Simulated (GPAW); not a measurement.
**BaTiO3 (Pm-3m): one start, several treatments of the self-energy**

Aim: compare treatments of exchange, screening and correlation for the gap of BaTiO3 (Pm-3m).

Calculated with GPAW 26.7.0; PBE and many-body steps on it, plane waves.

**The experiments to reproduce.**

- Gap 3.2 eV: optical gap from first-derivative diffuse reflectance spectrum; UV-vis diffuse reflectance; powder (“Influence of Rapid Heat Treatment on the Photocatalytic Activity and Stability of Barium Titanates Against a Broad Range of Pollutants”, 2024, pmc:11596716).

- Gap 3.28 eV: optical gap from first-derivative diffuse reflectance spectrum; UV-vis diffuse reflectance; powder (commercial cubic reference powder, crystallite size 31.8 nm) (“Influence of Rapid Heat Treatment on the Photocatalytic Activity and Stability of Barium Titanates Against a Broad Range of Pollutants”, 2024, pmc:11596716).

## Step 1: Starting point

The structure is cubic, space group Pm-3m (No. 221). Conventional cell: a = 4.006 Å, b = 4.006 Å, c = 4.006 Å, α = 90.00°, β = 90.00°, γ = 90.00°. Nearest to Ba lie 12 O at 2.83 Å. Ti has 6 O at 2.00 Å nearest. Nearest to O lie 2 Ti at 2.00 Å and 4 Ba at 2.83 Å. Farther neighbours and most contacts between anions are not listed.

As a file:

```cif
data_structure
_symmetry_space_group_name_H-M 'Pm-3m'
_symmetry_Int_Tables_number 221
_cell_length_a 4.0060
_cell_length_b 4.0060
_cell_length_c 4.0060
_cell_angle_alpha 90.000
_cell_angle_beta 90.000
_cell_angle_gamma 90.000
_cell_volume 64.29
loop_
_atom_site_label
_atom_site_type_symbol
_atom_site_symmetry_multiplicity
_atom_site_Wyckoff_symbol
_atom_site_fract_x
_atom_site_fract_y
_atom_site_fract_z
_atom_site_occupancy
Ba1 Ba 1 b 0.50000 0.50000 0.50000 1
Ti1 Ti 1 a 0.00000 0.00000 0.00000 1
O1 O 3 d 0.50000 0.00000 0.00000 1
```

The cell and positions come from the Crystallography Open Database and are kept as given unless a step says otherwise. Spin-orbit coupling is left out unless a step names it.

## Step 2: Empty states on the mesh, 4×4×4 mesh, 347 bands

This step: GPAW 26.7.0; DFT, PBE, plane waves, PAW.

The sums over transitions need many empty states on a uniform mesh; this step solves for them.

The input, run.py:

```python
import json
import numpy as np
from gpaw.mpi import world
from gpaw import GPAW

calc = GPAW('gs.gpw').fixed_density(kpts={'size': (4, 4, 4), 'gamma': True},
    parallel={'domain': 1, 'band': 1},
    txt='nscf.txt')
calc.diagonalize_full_hamiltonian(nbands=347)
calc.write('full.gpw', mode='all')
res = {}
kpts = calc.get_ibz_k_points()
res['kpts'] = kpts
res['eigenvalues'] = [calc.get_eigenvalues(kpt=k) for k in range(len(kpts))]
res['n_electrons'] = calc.get_number_of_electrons()

if world.rank == 0:
    with open('result.json', 'w') as f:
        json.dump(res, f, default=lambda x: x.tolist())
```

Command:

```console
mpirun -n 8 gpaw python run.py
```

Numbers of over 12 decimals in the logs are rounded to 6 here.

Output:

```text
Diagonalizing LCAO Hamiltonian
Converting LCAO to pw mode
convergence criteria:
- Maximum integral of absolute [eigenst]ate change: 4e-08 eV^2 / valence electron
maximum number of iterations: 100

SCF iterations
|iter     |     time |      energy | eigst |  dens |
|iter:   1|  |             | +0.49 |       |
|iter:   2|  |             | -1.35 |       |
|iter:   3|  |             | -2.38 |       |
[...]
|iter:   7|  |             | -6.23 |       |
|iter:   8|  |             | -6.93 |       |
|iter:   9|  |             | -7.56c|       |
SCF steps: 9
  __  _  _
 | _ |_)|_||  |
 |__||  | ||/\| - 26.7.0

Input parameters:
  mode=PW(ecut=600.0),
  convergence={'density': 1e-06, 'bands': -3},
  gpts=array([24, 24, 24]),
  kpts=MonkhorstPack(size=(4, 4, 4), gamma=True),
  maxiter=100,
  nbands=28,
  occupations=Occupations(name='fermi-dirac', width=0.001, fixmagmom=False),
  parallel={'domain': 1, 'band': 1},
  xc=XC(name='PBE')
Matrix size: 2109x2109
# Writing to full.gpw (mode='all')
  [... matrices ...]

timing:  # [seconds]
  Total: 9.918  # ━━━━━━━━━━━━━━━━━━━━━━━━━━━━━━━━━━━━━━━━━━━━━━━━━━━━━━━━━━━
```

Run time: 15 s. Hardware: 8 MPI ranks of Intel Xeon Platinum 8488C (Sapphire Rapids), shared host; peak memory 3.8 GiB; 2 min of CPU time.

This step gave:

| Item | Value |
| --- | --- |
| gap | 1.781 eV |
| k of the valence top | 0.5, 0.5, 0.5 |
| k of the conduction bottom | 0, 0, 0 |
| least direct gap | 1.918 eV |
| k points computed | 10 |
| lowest point of the top converged band, above the valence top | 158.9970 eV |

On this mesh the gap is 1.781 eV.

## Step 3: G0W0, Godby-Needs plasmon pole

G0W0 replaces the xc potential by the self-energy, built once from these orbitals. Only a window of levels is corrected, while the sums run over the empty bands that the input names.

This step: G0W0 with a vertex from the rALDA kernel on PBE, plane waves, PAW.

The input, run.py:

```python
import json
import numpy as np
from gpaw.mpi import world
from gpaw.response.g0w0 import G0W0

gw = G0W0('full.gpw',
    filename='gw',
    kpts=[0, 9],
    bands=(18, 22),
    ecut=175,
    nbands=337,
    integrate_gamma='WS',
    ppa=True,
    xc='rALDA',
    fxc_mode=None,
    fxc_modes=['GWP', 'GWS', 'GWG'],
    do_GW_too=True)
gw.calculate()
res = {mode: {k: v for k, v in r.items() if k != 'sigma_eskwn'}
       for mode, r in gw.all_results.items()}

if world.rank == 0:
    with open('result.json', 'w') as f:
        json.dump(res, f, default=lambda x: x.tolist())
```

Command:

```console
mpirun -n 8 gpaw python run.py
```

Output:

```text
Using integrator: PointIntegrator
FrequencyGridDescriptor(from 0.000+0.000j to 0.000+27.211j eV, 2 points)
Nonperiodic BCs:  [False False False]
Using integrator: PointIntegrator
FrequencyGridDescriptor(from 0.000+0.000j to 0.000+27.211j eV, 2 points)
Nonperiodic BCs:  [False False False]
  ___  _ _ _
 |   || | | |
 | | || | | |
 |__ ||_____|
 |___|

BZ k-points: Symmetries present (total): 48

  [... matrices ...]
64 k-points: 4 x 4 x 4 Monkhorst-Pack grid + [1/8,1/8,1/8]
10 k-points in the irreducible part of the Brillouin zone
       k-points in crystal coordinates                weights
   0:     0.00000000    0.00000000    0.00000000          1/64
   1:     0.25000000    0.00000000    0.00000000          6/64
   2:     0.25000000    0.25000000    0.00000000         12/64
   3:     0.25000000    0.25000000    0.25000000          8/64
   4:     0.50000000    0.00000000    0.00000000          3/64
   5:     0.50000000    0.25000000    0.00000000         12/64
   6:     0.50000000    0.25000000    0.25000000         12/64
   7:     0.50000000    0.50000000    0.00000000          3/64
   8:     0.50000000    0.50000000    0.25000000          6/64
   9:     0.50000000    0.50000000    0.50000000          1/64

Distributing spins, k-points and bands (1 x 2 x 4) over 8 processes
Number of blocks: 1

Quasi particle states:
k-points (IBZ indices): [0, 9]
Band range: (18, 22)
  [... matrices ...]
Computational parameters:
Plane wave cut-off: 175 eV
Number of bands: 337
Coulomb cutoff: None
Broadening: 0.1 eV

fxc modes: GW, GWG, GWP, GWS
Kernel: rALDA
Using Godby-Needs plasmon-pole approximation:
  Fitting energy: i*E0, E0 = 1.000 Hartree
Summing all q:

Calculating screened Coulomb potential
No Coulomb truncation
FrequencyGridDescriptor(from 0.000+0.000j to 0.000+27.211j eV, 2 points)
Removing empty qpoint cache files...

Calculating chi0 body with:
    Ground state adapter containing:
    Number of spins: 1
    Number of kpoints: 64
    Number of irreducible kpoints: 10
    Number of completely occupied states: 20
    Number of partially occupied states: 20
    Occupied states memory: 4.21875 M / cpu

    Linear response parametrization:
    q_c: [0.0, 0.0, 0.0]
    Number of frequency points: 2
    Planewave cutoff: 175.0
    Number of bands: 337
    Number of planewaves: 341
    Broadening (eta): 1e-06
    comm.size: 8
    kncomm.size: 8
    blockcomm.size: 1

    Memory estimate of potentially large arrays:
        chi0_wGG: 3.548615 M / cpu
Integrating chi0 body.

Symmetries of q_c:
    Direct symmetries (Uq -> q): 48
    Indirect symmetries (TUq -> q): 0
In total 48 allowed symmetries.

  [... matrices ...]
10 groups of equivalent kpoints. 84.375% reduction.

Integral kind: response function
Integrating chi0 head and wings.

Symmetries of q_c:
    Direct symmetries (Uq -> q): 48
    Indirect symmetries (TUq -> q): 0
In total 48 allowed symmetries.

  [... matrices ...]
10 groups of equivalent kpoints. 84.375% reduction.

Integral kind: response function wings
Calculating rALDA kernel at 175.0 eV cutoff
q point 0 complete
q point 1 complete
q point 2 complete
q point 3 complete
q point 4 complete
q point 5 complete
q point 6 complete
q point 7 complete
q point 8 complete
q point 9 complete

Calculating chi0 body with:
    Ground state adapter containing:
    Number of spins: 1
[... the further q-points ...]

Results:
f:      Occupation numbers
eps:     KS-eigenvalues [eV]
vxc:     KS vxc [eV]
exx:     Exact exchange [eV]
sigma:   Self-energies [eV]
dsigma:  Self-energy derivatives
Z:       Renormalization factors
qp:      QP-energies [eV]

k-point 0 (0): (0.000, 0.000, 0.000)                GWP
band       f     eps     vxc     exx   sigma  dsigma       Z      qp
                                                                  GWP
  18   1.000   7.503 -21.292 -25.975   4.397  -0.339   0.747   7.290
  19   1.000   7.503 -21.292 -25.974   4.397  -0.339   0.747   7.290
  20   0.000   9.422 -20.230 -12.625  -5.902  -0.317   0.759  10.714
  21   0.000   9.422 -20.230 -12.625  -5.902  -0.317   0.759  10.714
                                                                  GWS
  18   1.000   7.503 -21.292 -25.975   4.327  -0.297   0.771   7.229
  19   1.000   7.503 -21.292 -25.974   4.327  -0.297   0.771   7.229
[...]
GWG
[...]
GW
[...]
k-point 1 (9): (0.500, 0.500, 0.500)                GWP
band       f     eps     vxc     exx   sigma  dsigma       Z      qp
                                                                  GWP
[...]
GWS
[...]
GWG
[...]
GW
[...]
19   1.000   7.641 -20.823 -25.880   4.615  -0.333   0.750   7.310
  20   0.000  11.824 -23.759 -14.714  -6.764  -0.394   0.718  13.461
  21   0.000  11.824 -23.759 -14.713  -6.764  -0.394   0.718  13.461
```

It took 13 min on 8 MPI ranks; peak memory 15 GiB.

Numbers from this step:

```
gap with the vertex in the polarisability    : 3.284 eV
gap with the vertex in the self-energy       : 3.785 eV
gap with the vertex in both                  : 3.552 eV
G0W0 gap on the points computed              : 3.535 eV
least direct G0W0 gap on the computed points : 3.669 eV
Z at the valence top                         : 0.7503
Z at the conduction bottom                   : 0.7656
starting gap on the mesh                     : 1.781 eV
k of the valence top                         : 0.5, 0.5, 0.5
k of the conduction bottom                   : 0, 0, 0
```

The gap on the mesh goes from 1.78 eV to 3.54 eV, a correction of +1.75 eV.

## Step 4: G0W0 with rALDA vertex

run.py: that of step 3 with these lines changed.

```diff
@@ -9,4 +9,4 @@
     bands=(18, 22),
-    ecut=175,
-    nbands=337,
+    ecut=105,
+    nbands=157,
     integrate_gamma='WS',
@@ -14,5 +14,3 @@
     xc='rALDA',
-    fxc_mode=None,
-    fxc_modes=['GWP', 'GWS', 'GWG'],
-    do_GW_too=True)
+    fxc_mode='GWG')
 gw.calculate()
```

Command:

```console
mpirun -n 8 gpaw python run.py
```

Output:

```text
Using integrator: PointIntegrator
FrequencyGridDescriptor(from 0.000+0.000j to 0.000+27.211j eV, 2 points)
Nonperiodic BCs:  [False False False]
Using integrator: PointIntegrator
FrequencyGridDescriptor(from 0.000+0.000j to 0.000+27.211j eV, 2 points)
Nonperiodic BCs:  [False False False]
  ___  _ _ _
 |   || | | |
 | | || | | |
 |__ ||_____|
 |___|

BZ k-points: Symmetries present (total): 48

  [... matrices ...]
64 k-points: 4 x 4 x 4 Monkhorst-Pack grid + [1/8,1/8,1/8]
10 k-points in the irreducible part of the Brillouin zone
       k-points in crystal coordinates                weights
   0:     0.00000000    0.00000000    0.00000000          1/64
   1:     0.25000000    0.00000000    0.00000000          6/64
   2:     0.25000000    0.25000000    0.00000000         12/64
[...]
8:     0.50000000    0.50000000    0.25000000          6/64
   9:     0.50000000    0.50000000    0.50000000          1/64

Distributing spins, k-points and bands (1 x 2 x 4) over 8 processes
Number of blocks: 1

Quasi particle states:
k-points (IBZ indices): [0, 9]
Band range: (18, 22)
  [... matrices ...]
Computational parameters:
Plane wave cut-off: 105 eV
Number of bands: 157
Coulomb cutoff: None
Broadening: 0.1 eV

fxc modes: GWG
Kernel: rALDA
Using Godby-Needs plasmon-pole approximation:
  Fitting energy: i*E0, E0 = 1.000 Hartree
Summing all q:

Calculating screened Coulomb potential
No Coulomb truncation
FrequencyGridDescriptor(from 0.000+0.000j to 0.000+27.211j eV, 2 points)
Removing empty qpoint cache files...

Calculating chi0 body with:
    Ground state adapter containing:
    Number of spins: 1
    Number of kpoints: 64
    Number of irreducible kpoints: 10
    Number of completely occupied states: 20
    Number of partially occupied states: 20
[...]
Linear response parametrization:
    q_c: [0.0, 0.0, 0.0]
    Number of frequency points: 2
    Planewave cutoff: 105.0
    Number of bands: 157
    Number of planewaves: 171
    Broadening (eta): 1e-06
    comm.size: 8
    kncomm.size: 8
    blockcomm.size: 1

    Memory estimate of potentially large arrays:
        chi0_wGG: 0.892365 M / cpu
Integrating chi0 body.

Symmetries of q_c:
    Direct symmetries (Uq -> q): 48
    Indirect symmetries (TUq -> q): 0
In total 48 allowed symmetries.

  [... matrices ...]
10 groups of equivalent kpoints. 84.375% reduction.

Integral kind: response function
Integrating chi0 head and wings.

Symmetries of q_c:
    Direct symmetries (Uq -> q): 48
    Indirect symmetries (TUq -> q): 0
In total 48 allowed symmetries.

  [... matrices ...]
10 groups of equivalent kpoints. 84.375% reduction.

Integral kind: response function wings
Calculating rALDA kernel at 105.0 eV cutoff
q point 0 complete
q point 1 complete
q point 2 complete
[...]
q point 8 complete
q point 9 complete

Calculating chi0 body with:
    Ground state adapter containing:
    Number of spins: 1
[... the further q-points ...]

Results:
f:      Occupation numbers
eps:     KS-eigenvalues [eV]
vxc:     KS vxc [eV]
exx:     Exact exchange [eV]
sigma:   Self-energies [eV]
dsigma:  Self-energy derivatives
Z:       Renormalization factors
qp:      QP-energies [eV]

k-point 0 (0): (0.000, 0.000, 0.000)                GWG
band       f     eps     vxc     exx   sigma  dsigma       Z      qp
                                                                  GWG
  18   1.000   7.503 -21.292 -25.975   4.690  -0.306   0.765   7.509
  19   1.000   7.503 -21.292 -25.974   4.690  -0.306   0.765   7.509
  20   0.000   9.422 -20.230 -12.625  -5.451  -0.300   0.769  11.078
[...]
k-point 1 (9): (0.500, 0.500, 0.500)                GWG
band       f     eps     vxc     exx   sigma  dsigma       Z      qp
                                                                  GWG
[...]
20   0.000  11.824 -23.759 -14.714  -6.491  -0.375   0.727  13.682
  21   0.000  11.824 -23.759 -14.713  -6.491  -0.375   0.727  13.682
```

It took 2.2 min on 8 MPI ranks; peak memory 7.7 GiB; 18 min of CPU time.

Numbers from this step:

```
quasiparticle gap on the points computed              : 3.442 eV
least direct quasiparticle gap on the computed points : 3.569 eV
Z at the valence top                                  : 0.7585
Z at the conduction bottom                            : 0.7695
starting gap on the mesh                              : 1.781 eV
k of the valence top                                  : 0.5, 0.5, 0.5
k of the conduction bottom                            : 0, 0, 0
```

Against G0W0 in GPAW (4×4×4 mesh, 337 bands, screening to 175 eV, Godby-Needs plasmon pole), the gap moves by −0.093 eV.

## Step 5: The runs together

Times are wall times on 8 MPI ranks of Intel Xeon Platinum 8488C (Sapphire Rapids), shared host, good to a factor of about two.

```csv
run,mesh,bands,screening cutoff (eV),DFT gap (eV),gap on the mesh (eV),direct (eV),time
"G0W0, Godby-Needs plasmon pole",4×4×4,337,175,1.781,3.535,3.669,13 min
G0W0 with rALDA vertex,4×4×4,157,105,1.781,3.442,3.569,2.2 min
```

## Step 6: What came out

```
G0W0, Godby-Needs plasmon pole : 3.535 eV
G0W0 with rALDA vertex         : 3.442 eV
known limits                   : not at the basis limit; no spin-orbit coupling; coarse k mesh
```

In words: G0W0 with rALDA vertex: −0.093 eV against G0W0, Godby-Needs plasmon pole, at other bands or cutoff, so not like for like. With the rALDA kernel as a vertex the gap is 3.28 eV (in the polarisability), 3.78 eV (in the self-energy) and 3.55 eV (in both), against 3.54 eV without. Against experiment, by G0W0, Godby-Needs plasmon pole: the gap of 3.54 eV lies +0.34 eV from the measured 3.2 eV (optical, 2024); the gap of 3.54 eV lies +0.26 eV from the measured 3.28 eV (optical, 2024). An exciton line or allowed optical edge lies below the quasiparticle gap by the binding energy; a forbidden edge can push the onset above it. These are gaps on the mesh, at modest bands and cutoff. The calculation has static nuclei and no excitons; a measured gap holds zero-point and thermal motion, which mostly lowers it. Bands and cutoff are finite, so the gap is not at the basis limit. The miss can reach some tenths of an eV and take either sign; the mesh is an error of its own. These stock PAW sets were not made for GW. In the G0W0 runs levels were corrected at 2 k points alone, so a gap called «on the mesh» is the least over those, and an edge elsewhere would be missed. The 4×4×4 mesh is coarse for this cell, which bears on the long-range parts of exchange and screening. This is the ideal cubic cell; many perovskites, halides above all, are cubic only on average, and local tilts or off-centring can widen the gap. The many-body steps are scalar-relativistic: spin-orbit coupling is not in them.

[Paths, hosts, dates, memory and timing lines, banners, echoed tables and standing remarks are left out of the program output.]

[Logs are printed without paths, hosts, clocks, repeated set-up lines and the standing remarks that a program may print on its own settings, such as how far it seeks lower states.]

[Runs of the session that timed out or met a known fault of the program may be left out.]

[Hosts, paths, dates, database ids (printed as entryN), source tags and the programs' standing remarks are cut or masked in the printed files.]
